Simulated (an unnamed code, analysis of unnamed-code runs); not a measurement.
# V_N (+2) in a 96-atom cell of AlN (P6_3mc)

Wanted: the geometry of V_N at charge +2 in AlN (P6_3mc), and the states that it brings. We take a cell of 96 host atoms with 1 N taken out.

Main program and level: unnamed code; plane-wave PAW DFT, LDA; relaxation and single points of a defect supercell at fixed charge in a uniform background.

## Step 1: The starting structure

The cell holds 95 atoms: 48 Al and 47 N. Its edges and angles: a = 10.700 Å, b = 10.700 Å, c = 9.887 Å, α = 90.0°, β = 90.0°, γ = 120.0°. It derives from AlN (space group P6_3mc). Nearest the centre at fractional (0.500, 0.667, 0.439): Al77 at 1.88 Å, Al30 at 1.88 Å, Al76 at 1.88 Å, Al73 at 1.89 Å, N80 at 3.05 Å, N33 at 3.05 Å, N91 at 3.05 Å, N45 at 3.05 Å. The cell carries charge +2.

Screening for the image-charge correction: ε∞ = (4.50, 4.50, 4.73), ε0 = (8.21, 8.21, 9.77), from a response run on this crystal (DFPT, PBEsol) at that run's own cell.

The cell's shortest repeat is 9.9 Å.

The run is spin-polarised, with the moment locked to 1 μB.

## Step 2: Relaxation, LDA

Random displacements of about 0.05 Å break the site symmetry at the start, so that the relaxation can reach a distorted minimum if there is one. Forces are taken at the zone centre alone. The cell holds 2 electrons fewer than the neutral one, with a uniform background that keeps it neutral on the whole. The electron count is odd, so at least one spin is unpaired; this run locks the moment at 1 μB.

Contents of qp2_M1.relax_smeared/input.yaml:

```yaml
crystal:
  lattice:
    - [9.26631342, 5.34990855, 0.0]
    - [-9.26631342, 5.34990855, 0.0]
    - [0.0, 0.0, 9.8865429]
  atoms:
    - { symbol: Al, position: [0.0, 0.16666667, 0.24850377] }
    - { symbol: Al, position: [0.16666667, 0.0, 0.24850377] }
    - { symbol: Al, position: [0.33333333, 0.33333333, 0.24850377] }
    - { symbol: Al, position: [0.0, 0.33333333, 0.49850377] }
    - { symbol: Al, position: [0.16666667, 0.16666667, 0.49850377] }
    - { symbol: Al, position: [0.33333333, 0.0, 0.49850377] }
    - { symbol: "N", position: [0.0, 0.33333333, 0.18949623] }
    - { symbol: "N", position: [0.16666667, 0.16666667, 0.18949623] }
    - { symbol: "N", position: [0.33333333, 0.0, 0.18949623] }
    - { symbol: "N", position: [0.0, 0.16666667, 0.43949623] }
    - { symbol: "N", position: [0.16666667, 0.0, 0.43949623] }
    - { symbol: "N", position: [0.33333333, 0.33333333, 0.43949623] }
    - { symbol: Al, position: [0.0, 0.16666667, 0.74850377] }
    - { symbol: Al, position: [0.16666667, 0.0, 0.74850377] }
    - { symbol: Al, position: [0.33333333, 0.33333333, 0.74850377] }
    - { symbol: Al, position: [0.0, 0.33333333, 0.99850377] }
    - { symbol: Al, position: [0.16666667, 0.16666667, 0.99850377] }
    - { symbol: Al, position: [0.33333333, 0.0, 0.99850377] }
    - { symbol: "N", position: [0.0, 0.33333333, 0.68949623] }
    - { symbol: "N", position: [0.16666667, 0.16666667, 0.68949623] }
    - { symbol: "N", position: [0.33333333, 0.0, 0.68949623] }
    - { symbol: "N", position: [0.0, 0.16666667, 0.93949623] }
    - { symbol: "N", position: [0.16666667, 0.0, 0.93949623] }
    - { symbol: "N", position: [0.33333333, 0.33333333, 0.93949623] }
    - { symbol: Al, position: [0.0, 0.66666667, 0.24850377] }
    - { symbol: Al, position: [0.16666667, 0.5, 0.24850377] }
    - { symbol: Al, position: [0.33333333, 0.83333333, 0.24850377] }
    - { symbol: Al, position: [0.0, 0.83333333, 0.49850377] }
    - { symbol: Al, position: [0.16666667, 0.66666667, 0.49850377] }
    - { symbol: Al, position: [0.33333333, 0.5, 0.49850377] }
    - { symbol: "N", position: [0.0, 0.83333333, 0.18949623] }
    - { symbol: "N", position: [0.16666667, 0.66666667, 0.18949623] }
    - { symbol: "N", position: [0.33333333, 0.5, 0.18949623] }
    - { symbol: "N", position: [0.0, 0.66666667, 0.43949623] }
    - { symbol: "N", position: [0.16666667, 0.5, 0.43949623] }
    - { symbol: "N", position: [0.33333333, 0.83333333, 0.43949623] }
    - { symbol: Al, position: [0.0, 0.66666667, 0.74850377] }
    - { symbol: Al, position: [0.16666667, 0.5, 0.74850377] }
    - { symbol: Al, position: [0.33333333, 0.83333333, 0.74850377] }
    - { symbol: Al, position: [0.0, 0.83333333, 0.99850377] }
    - { symbol: Al, position: [0.16666667, 0.66666667, 0.99850377] }
    - { symbol: Al, position: [0.33333333, 0.5, 0.99850377] }
    - { symbol: "N", position: [0.0, 0.83333333, 0.68949623] }
    - { symbol: "N", position: [0.16666667, 0.66666667, 0.68949623] }
    - { symbol: "N", position: [0.33333333, 0.5, 0.68949623] }
    - { symbol: "N", position: [0.0, 0.66666667, 0.93949623] }
    - { symbol: "N", position: [0.16666667, 0.5, 0.93949623] }
    - { symbol: "N", position: [0.33333333, 0.83333333, 0.93949623] }
    - { symbol: Al, position: [0.5, 0.16666667, 0.24850377] }
    - { symbol: Al, position: [0.66666667, 0.0, 0.24850377] }
    - { symbol: Al, position: [0.83333333, 0.33333333, 0.24850377] }
    - { symbol: Al, position: [0.5, 0.33333333, 0.49850377] }
    - { symbol: Al, position: [0.66666667, 0.16666667, 0.49850377] }
    - { symbol: Al, position: [0.83333333, 0.0, 0.49850377] }
    - { symbol: "N", position: [0.5, 0.33333333, 0.18949623] }
    - { symbol: "N", position: [0.66666667, 0.16666667, 0.18949623] }
    - { symbol: "N", position: [0.83333333, 0.0, 0.18949623] }
    - { symbol: "N", position: [0.5, 0.16666667, 0.43949623] }
    - { symbol: "N", position: [0.66666667, 0.0, 0.43949623] }
    - { symbol: "N", position: [0.83333333, 0.33333333, 0.43949623] }
    - { symbol: Al, position: [0.5, 0.16666667, 0.74850377] }
    - { symbol: Al, position: [0.66666667, 0.0, 0.74850377] }
    - { symbol: Al, position: [0.83333333, 0.33333333, 0.74850377] }
    - { symbol: Al, position: [0.5, 0.33333333, 0.99850377] }
    - { symbol: Al, position: [0.66666667, 0.16666667, 0.99850377] }
    - { symbol: Al, position: [0.83333333, 0.0, 0.99850377] }
    - { symbol: "N", position: [0.5, 0.33333333, 0.68949623] }
    - { symbol: "N", position: [0.66666667, 0.16666667, 0.68949623] }
    - { symbol: "N", position: [0.83333333, 0.0, 0.68949623] }
    - { symbol: "N", position: [0.5, 0.16666667, 0.93949623] }
    - { symbol: "N", position: [0.66666667, 0.0, 0.93949623] }
    - { symbol: "N", position: [0.83333333, 0.33333333, 0.93949623] }
    - { symbol: Al, position: [0.5, 0.66666667, 0.24850377] }
    - { symbol: Al, position: [0.66666667, 0.5, 0.24850377] }
    - { symbol: Al, position: [0.83333333, 0.83333333, 0.24850377] }
    - { symbol: Al, position: [0.5, 0.83333333, 0.49850377] }
    - { symbol: Al, position: [0.66666667, 0.66666667, 0.49850377] }
    - { symbol: Al, position: [0.83333333, 0.5, 0.49850377] }
    - { symbol: "N", position: [0.5, 0.83333333, 0.18949623] }
    - { symbol: "N", position: [0.66666667, 0.66666667, 0.18949623] }
    - { symbol: "N", position: [0.83333333, 0.5, 0.18949623] }
    - { symbol: "N", position: [0.66666667, 0.5, 0.43949623] }
    - { symbol: "N", position: [0.83333333, 0.83333333, 0.43949623] }
    - { symbol: Al, position: [0.5, 0.66666667, 0.74850377] }
    - { symbol: Al, position: [0.66666667, 0.5, 0.74850377] }
    - { symbol: Al, position: [0.83333333, 0.83333333, 0.74850377] }
    - { symbol: Al, position: [0.5, 0.83333333, 0.99850377] }
    - { symbol: Al, position: [0.66666667, 0.66666667, 0.99850377] }
    - { symbol: Al, position: [0.83333333, 0.5, 0.99850377] }
    - { symbol: "N", position: [0.5, 0.83333333, 0.68949623] }
    - { symbol: "N", position: [0.66666667, 0.66666667, 0.68949623] }
    - { symbol: "N", position: [0.83333333, 0.5, 0.68949623] }
    - { symbol: "N", position: [0.5, 0.66666667, 0.93949623] }
    - { symbol: "N", position: [0.66666667, 0.5, 0.93949623] }
    - { symbol: "N", position: [0.83333333, 0.83333333, 0.93949623] }
  host:
    repeats: [2, 2, 2]
    atoms:
      - { symbol: Al, position: [0.0, 0.33333333, 0.49700755] }
      - { symbol: Al, position: [0.33333333, 0.0, 0.49700755] }
      # ... 10 more atoms of the perfect host
total_charge: 2
basis:
  ecutwfc: 420
  xc_grid: 2
hamiltonian:
  xc: lda
kpoints:
  mp_grid: { grid: [1, 1, 1] }
magnetization:
  spin_polarized: true
  initial_magnetization: 1
  spin_locking: { lock_magnetization: hard }
scf:
  occupations: { method: fermi_dirac, width: 0.01 }
  max_iter: 80
output:
  forces: true
  charged_corrections:
    epsilon: [4.5, 4.5, 4.73]
    static_epsilon: [8.21, 8.21, 9.77]
    defect_position: [0.5, 0.666667, 0.439496]
relax:
  f_tol: 0.01
  max_steps: 80
  random_displacement: { amplitude: 0.05, seed: 4988 }
checkpoint:
  write: "../qp2_M1.relax_smeared.run"
  compress: false
  write_wavefunctions: true
  write_every: 100000
```

On the command line:

```console
> dft run input.yaml --threads 4 --pin off --max-ram 14131MiB --backend cpu --events-out ev --progress --plain --runs-dir out
```

Numbers of over 12 decimals in the logs are rounded to 6 here.

What it wrote:

```text
[... repeated set-up lines and file paths are left out, and long positions are rounded to six places ...]
Engine: dft, aarch64-unknown-linux-gnu
Pseudopotentials: kind: paw
Pseudopotential: Al, paw, valence charge 3, recommended cutoff 420 eV (normal), Al.paw
Pseudopotential: N, paw, valence charge 5, recommended cutoff 420 eV (normal), N.paw
Functional definition: SPW92
  exchange = slater_x
  correlation = pw_c
Crystal: 95 atoms, lattice volume = 980.230 Å³
Basis set: ecut = 420 eV, 19239 PW (Γ), exchange–correlation on 144×144×144 points (8 copies of the dense FFT grid, shifted against one another)
Bands: 284, of which v1, the nominal top of the filled ones, is band 189 counted from 1 (188 counted from 0)
Symmetry: 1 space group operations
k-points: 1
Non-local potential: Al, projectors of the file, l = 0: 2, l = 1: 2, l = 2: 1
Non-local potential: N, projectors of the file, l = 0: 2, l = 1: 2, l = 2: 1
PAW form: soft (Blöchl's): semilocal exchange-correlation on the pseudo side does not see the compensation charge
PAW frozen core: Al, regenerated for the run's functional, and the local potential with it (the file was generated under x = pbe(κ = 0.804, μ = 0.219515), c = pbe(β = 0.066725))
PAW frozen core: N, regenerated for the run's functional, and the local potential with it (the file was generated under x = pbe(κ = 0.804, μ = 0.219515), c = pbe(β = 0.066725))
PAW one-centre angular grid: Al, 110 points (default); XC on 64 Gauss nodes
PAW one-centre angular grid: N, 110 points (default); XC on 64 Gauss nodes
Initial density: superposition of atomic densities (chi_scale 0.1, normalization cell, long waves kept (reshape's long-wave potential 0.20 eV rms))
Starting moments: Σ|m| = 1 μB on 95 of 95 sites
Initial wavefunctions: pseudopotential atomic-orbital guess
Functional: x = slater, c = lda
SCF iter   1: F=—  HF=-42427.272644 eV  |F-HF|=—  |Δ(HF+E_count)|=         —  Δρ=7.22e-2 (↑7.16e-2 ↓7.22e-2)  dr2=2.51e2  dr2_m=6.35e-2  M=1.000 μB ∫|m|=1.020 μB  β_m=0.30  ethr=3.10e-3  ⟨swp⟩=6.0  Hψ=2472  notcnv=0  defer=36
preconditioner: auto → Resta (q_TF=auto, 2.327 Å⁻¹)  ε∞=3.6  [insulator: Δε(μ)=2.032 eV  Ē_g=14.241 eV  σ=0.010 eV  W_gap=1.00  n_scr=198 (ndim 8)  ℏωp=23.0 eV  f_vac=0.000  D(μ)=0.00/eV (n_scr^D=0)  ε∞_Penn≈3.6]
spin=Collinear: Resta preconditioning applied to the charge; magnetization (m = ρ↑ − ρ↓) channel mixes plain (no charge-response kernel on spin).
SCF iter   2: F=—  HF=-42365.704897 eV  |F-HF|=—  |Δ(HF+E_count)|=    6.16e1  Δρ=3.34e-2 (↑3.31e-2 ↓3.34e-2)  dr2=5.61e1  dr2_m=2.62e-2  M=1.000 μB ∫|m|=1.012 μB  β_m=0.42  ethr=3.10e-3  ⟨swp⟩=3.0  Hψ=1047  notcnv=0  defer=182
SCF iter   3: F=—  HF=-42349.396039 eV  |F-HF|=—  |Δ(HF+E_count)|=    1.63e1  Δρ=1.46e-2 (↑1.38e-2 ↓1.46e-2)  dr2=5.29e0  dr2_m=5.07e-2  M=1.000 μB ∫|m|=1.042 μB  β_m=0.66  ethr=3.10e-3  ⟨swp⟩=3.0  Hψ=903  notcnv=0  defer=182
SCF iter   4: F=—  HF=-42347.980495 eV  |F-HF|=—  |Δ(HF+E_count)|=    1.42e0  Δρ=5.31e-3 (↑4.75e-3 ↓5.31e-3)  dr2=1.12e0  dr2_m=6.25e-3  M=1.000 μB ∫|m|=1.074 μB  β_m=0.69  ethr=1.40e-3  ⟨swp⟩=3.0  Hψ=797  notcnv=0  defer=182
SCF iter   5: F=—  HF=-42347.794394 eV  |F-HF|=—  |Δ(HF+E_count)|=   1.86e-1  Δρ=1.52e-3 (↑1.35e-3 ↓1.52e-3)  dr2=1.08e-1  dr2_m=9.09e-4  M=1.000 μB ∫|m|=1.100 μB  β_m=0.63  ethr=2.98e-4  ⟨swp⟩=2.0  Hψ=606  notcnv=0  defer=182
SCF iter   6: F=—  HF=-42347.777310 eV  |F-HF|=—  |Δ(HF+E_count)|=   1.71e-2  Δρ=7.60e-4 (↑4.89e-4 ↓7.60e-4)  dr2=2.64e-2  dr2_m=5.98e-4  M=1.000 μB ∫|m|=1.104 μB  β_m=0.69  ethr=2.87e-5  ⟨swp⟩=2.0  Hψ=717  notcnv=0  defer=182
SCF iter   7: F=—  HF=-42347.774940 eV  |F-HF|=—  |Δ(HF+E_count)|=   2.37e-3  Δρ=4.22e-4 (↑2.58e-4 ↓4.22e-4)  dr2=6.28e-3  dr2_m=1.45e-4  M=1.000 μB ∫|m|=1.106 μB  β_m=0.60  ethr=6.99e-6  ⟨swp⟩=3.0  Hψ=654  notcnv=0  defer=182
SCF iter   8: F=—  HF=-42347.774077 eV  |F-HF|=—  |Δ(HF+E_count)|=   8.63e-4  Δρ=1.11e-4 (↑7.67e-5 ↓1.11e-4)  dr2=2.91e-4  dr2_m=1.98e-5  M=1.000 μB ∫|m|=1.106 μB  β_m=0.73  ethr=1.67e-6  ⟨swp⟩=2.5  Hψ=661  notcnv=0  defer=182
SCF iter   9: F=—  HF=-42347.775068 eV  |F-HF|=—  |Δ(HF+E_count)|=   9.92e-4  Δρ=4.95e-5 (↑3.87e-5 ↓4.95e-5)  dr2=9.47e-5  dr2_m=1.68e-6  M=1.000 μB ∫|m|=1.106 μB  β_m=0.65  ethr=7.72e-8  ⟨swp⟩=2.5  Hψ=936  notcnv=0  defer=182
SCF iter  10: F=—  HF=-42347.775056 eV  |F-HF|=—  |Δ(HF+E_count)|=   1.24e-5  Δρ=1.75e-5 (↑1.28e-5 ↓1.75e-5)  dr2=1.09e-5  dr2_m=2.00e-7  M=1.000 μB ∫|m|=1.105 μB  β_m=0.62  ethr=2.51e-8  ⟨swp⟩=2.0  Hψ=741  notcnv=0  defer=182
SCF iter  11: F=—  HF=-42347.775054 eV  |F-HF|=—  |Δ(HF+E_count)|=   2.06e-6  Δρ=4.36e-6 (↑3.81e-6 ↓4.36e-6)  dr2=5.89e-7  dr2_m=1.70e-8  M=1.000 μB ∫|m|=1.105 μB  β_m=0.67  ethr=6.63e-10  ⟨swp⟩=3.0  Hψ=1294  notcnv=0
SCF iter  12: F=-42347.775054 eV  HF=-42347.775054 eV  |F-HF|=1.20e-7  |Δ(HF+E_count)|=   7.89e-8  Δρ=2.25e-6 (↑1.90e-6 ↓2.25e-6)  dr2=1.63e-7  dr2_m=3.74e-9  M=1.000 μB ∫|m|=1.105 μB  ethr=1.56e-10  ⟨swp⟩=2.0  Hψ=953  notcnv=0
SCF 1 converged in 12 iterations: F = -42347.775054 eV  dr2 = 1.63e-7
  greatest PAW one-centre occupation: 0.786 electrons in one spin orbital (limit 2), on the N atom at site 8 (counted from 0), in its partial waves of l = 0
relax step   1: F+E_penalty+E_count = -42347.77505372 eV  Δ(F+E_penalty+E_count) = +0.000e0 eV  max|allowed force component| = 1.788e0 eV/Å  Δτ_max = 0.0000 Å  (12 SCF iters, dr2 threshold 2.50e-6 eV, accepted)
[... the SCF cycles and remarks between the steps are left out from here to the last step ...]
relax step   2: F+E_penalty+E_count = -42349.60391010 eV  Δ(F+E_penalty+E_count) = -1.829e0 eV  max|allowed force component| = 1.079e0 eV/Å  Δτ_max = 0.0667 Å  (10 SCF iters, dr2 threshold 1.00e-4 eV, accepted)
relax step   3: F+E_penalty+E_count = -42350.90080009 eV  Δ(F+E_penalty+E_count) = -1.297e0 eV  max|allowed force component| = 4.847e-1 eV/Å  Δτ_max = 0.2000 Å  (7 SCF iters, dr2 threshold 7.28e-5 eV, accepted)
relax step   4: F+E_penalty+E_count = -42350.96178238 eV  Δ(F+E_penalty+E_count) = -6.098e-2 eV  max|allowed force component| = 5.280e-1 eV/Å  Δτ_max = 0.2000 Å  (5 SCF iters, dr2 threshold 4.74e-5 eV, accepted)
relax step   5: F+E_penalty+E_count = -42351.00907727 eV  Δ(F+E_penalty+E_count) = -4.729e-2 eV  max|allowed force component| = 2.573e-1 eV/Å  Δτ_max = 0.0799 Å  (5 SCF iters, dr2 threshold 5.63e-5 eV, accepted)
relax step   6: F+E_penalty+E_count = -42351.02578724 eV  Δ(F+E_penalty+E_count) = -1.671e-2 eV  max|allowed force component| = 6.798e-2 eV/Å  Δτ_max = 0.0396 Å  (5 SCF iters, dr2 threshold 1.57e-5 eV, accepted)
relax step   7: F+E_penalty+E_count = -42351.02667439 eV  Δ(F+E_penalty+E_count) = -8.872e-4 eV  max|allowed force component| = 6.501e-3 eV/Å  Δτ_max = 0.0072 Å  (5 SCF iters, dr2 threshold 3.22e-7 eV, accepted)
iter 1 solved again at ethr=2.73e-11 eV; its pass at ethr=3.10e-3 eV (dr2=1.03e-7 eV) is discarded
SCF iter   1: F=—  HF=-42351.026674 eV  |F-HF|=—  |Δ(HF+E_count)|=         —  Δρ=1.66e-6 (↑1.66e-6 ↓1.60e-6)  dr2=1.06e-7  dr2_m=3.17e-10  M=1.000 μB ∫|m|=1.026 μB  β_m=0.30  ethr=2.73e-11  ⟨swp⟩=1.0  Hψ=1580  notcnv=0  defer=104
SCF iter   2: F=-42351.026674 eV  HF=-42351.026674 eV  |F-HF|=1.48e-8  |Δ(HF+E_count)|=   1.96e-8  Δρ=8.00e-7 (↑8.00e-7 ↓7.71e-7)  dr2=2.80e-8  dr2_m=1.85e-10  M=1.000 μB ∫|m|=1.026 μB  ethr=2.65e-11  ⟨swp⟩=1.0  Hψ=1267  notcnv=0
SCF 8 converged in 2 iterations: F = -42351.026674 eV  dr2 = 2.80e-8
relax step   8: F+E_penalty+E_count = -42351.02667444 eV  Δ(F+E_penalty+E_count) = -4.400e-8 eV  max|allowed force component| = 6.507e-3 eV/Å  Δτ_max = 0.0000 Å  (2 SCF iters, accepted)
NSCF: frozen V_eff on 1 k-points
the band table was solved once a step of the walk had ended and its energy, with any forces and stress, was formed, with the checks that follow a solve (2630 applications of the Hamiltonian). They found nothing against the state; [...]
SCF converged after 2 iterations
Magnetization: 1.0000 μB (189.0000 up, 188.0000 down)
Absolute magnetization: 1.0279 μB (∫|ρ↑−ρ↓|, with the PAW one-centre terms)
Spin contamination: 0.0016 ħ² per cell (⟨S²⟩ above its minimum at these occupations)
Per-site moments (μB) at R_I (Å): [(-3.4618143391393196e-6, 0.772449), (-2.6615720982603177e-5, 0.772543), (-2.0252525698186847e-5, 0.769047), [... 92 left out ...]
Free energy (F): -42351.026674 eV
Harris-Foulkes:  -42351.026674 eV  (|F-HF|=1.48e-8)
Internal energy: -42351.026674 eV  (E = F + TS)
E sigma→0 (E₀):  -42351.026674 eV
Fermi energy:    7.827641 (↑ 9.376430, ↓ 7.578926) eV
--- Per-component energies (eV) ---
  E_band       = 664.848104
  E_kinetic    = 7508.122330
  E_local      = -10855.246416  (includes V_loc(G=0)·N_el)
  E_nonlocal   = 2716.088745
  E_hartree    = 3768.944210
  E_xc         = -4759.233762
  E_vxc        = -5075.018373  (∫ρ·V_xc dr)
  E_paw        = -26860.974502  (= ΣΔE_a)
  E_vpaw       = -1166.982854  (= ΣTr[D̂ρ^β])
  E_aug_tail   = 0.004265  (compensation charges beyond the density's cutoff)
  E_ewald      = -13875.168008
  E_core_change = 6.436463  (= ΣΔE_core)
  E_smearing   = -0.000000  (= −TS)
  E_closure    = 0.000000  (closes the sum)
  E_deformation_potential = 34.911198  (in the stress; not in F)
  Σ components = -42351.026674   (vs F -42351.026674, Δ=0.00e0)
--- Forces (eV/Å), atoms counted from 1 ---
  atom   1  Al    -0.00034263    -0.00201902     0.00259852
  atom   2  Al    -0.00008505    -0.00080976     0.00182709
  [... 27 atoms left out ...]
  atom  30  Al    -0.00036594    -0.00451864     0.00334385
  [... 2 atoms left out ...]
  atom  33  N      0.00024006     0.00074445     0.00619654
  [... 11 atoms left out ...]
  atom  45  N      0.00025344     0.00650708    -0.00092814
  [... 27 atoms left out ...]
  atom  73  Al     0.00033740     0.00067528    -0.00363697
  [... 2 atoms left out ...]
  atom  76  Al    -0.00364155     0.00218727     0.00308349
  atom  77  Al     0.00353865     0.00153367     0.00360022
  [... 1 atom left out ...]
  atom  79  N      0.00116925    -0.00040872     0.00597047
  atom  80  N     -0.00096120    -0.00059785     0.00565923
  [... 9 atoms left out ...]
  atom  90  N      0.00563985    -0.00313549    -0.00106410
  atom  91  N     -0.00565166    -0.00369208    -0.00063785
  [... 4 atoms left out ...]
  max |Σ_I F_I| component: 4.79e-5 eV/Å
--- Charged-cell corrections in eV (Makov–Payne, q = +2.000 e, ε = [8.210, 8.210, 9.770]) ---
  F (periodic)     = -42351.026674  (uncorrected; the corrections below are reported, never added to it)
  E_corr1          = +0.950645  (monopole, q²α_M/2ε̄L, of the cell on which ε is isotropic)
  F Makov-Payne    = -42350.076029  (F + E_corr1; no measured alignment; for a localised charge, not one spread in a band: unchecked)
  no potential alignment in this run, which stands beside a crystal: run the host's input off dft write-host-input, and read the two finished runs by dft place-levels (neither reads a slab, a wire or a sheet, whose cell leaves a vacuum)
--- Band table (eV) ---
  k-point 0 ↑: bands = ["-8.1289", "-7.2926", "-7.2261", "-7.2260", [... 276 left out ...] "17.2822", "17.3191", "17.4498", "17.5856"]
  k-point 0 ↓: bands = ["-8.1184", "-7.2829", "-7.2097", "-7.2087", [... 276 left out ...] "17.2922", "17.3617", "17.4599", "17.6396"]
--- Relaxed structure (8 steps of the walk, 8 accepted, 0 SCFs on fresh bases) ---
  F+E_penalty+E_count = -42351.02667444 eV   max|allowed force component| = 6.507e-3 eV/Å
  atoms:
    - { symbol: Al, position: [0.000654, 0.166858, 0.248205] }
    - { symbol: Al, position: [0.167064, -6.345236203668392e-5, 0.247575] }
    [... 27 atoms left out ...]
    - { symbol: Al, position: [0.316862, 0.483067, 0.506162] }
    [... 2 atoms left out ...]
    - { symbol: N, position: [0.331830, 0.498037, 0.189529] }
    [... 11 atoms left out ...]
    - { symbol: N, position: [0.334558, 0.500764, 0.691682] }
    [... 27 atoms left out ...]
    - { symbol: Al, position: [0.500391, 0.666600, 0.209023] }
    [... 2 atoms left out ...]
    - { symbol: Al, position: [0.500395, 0.850138, 0.506164] }
    - { symbol: Al, position: [0.683943, 0.666605, 0.506161] }
    [... 1 atom left out ...]
    - { symbol: N, position: [0.500392, 0.835165, 0.189527] }
    - { symbol: N, position: [0.668956, 0.666600, 0.189532] }
    [... 9 atoms left out ...]
    - { symbol: N, position: [0.500394, 0.832437, 0.691683] }
    - { symbol: N, position: [0.666234, 0.666602, 0.691678] }
    [... 4 atoms left out ...]
```

Elapsed: 2.6 min, on 4 threads of Arm Neoverse N1, shared host; peak memory 1.7 GiB.

(Part 1 of 2 ends here.)

[Logs are printed without paths, hosts, clocks, repeated set-up lines and the standing remarks that a program may print on its own settings, such as how far it seeks lower states.]

[Hosts, paths, dates, database ids (printed as entryN), source tags and the programs' standing remarks are cut or masked in the printed files.]

[A defect's name tells the site on which it was built; relaxed atoms can leave that site.]

[For some hosts the program warned that the k-mesh of the response run may be too coarse for force constants and the static dielectric constant; such warnings are not shown here.]
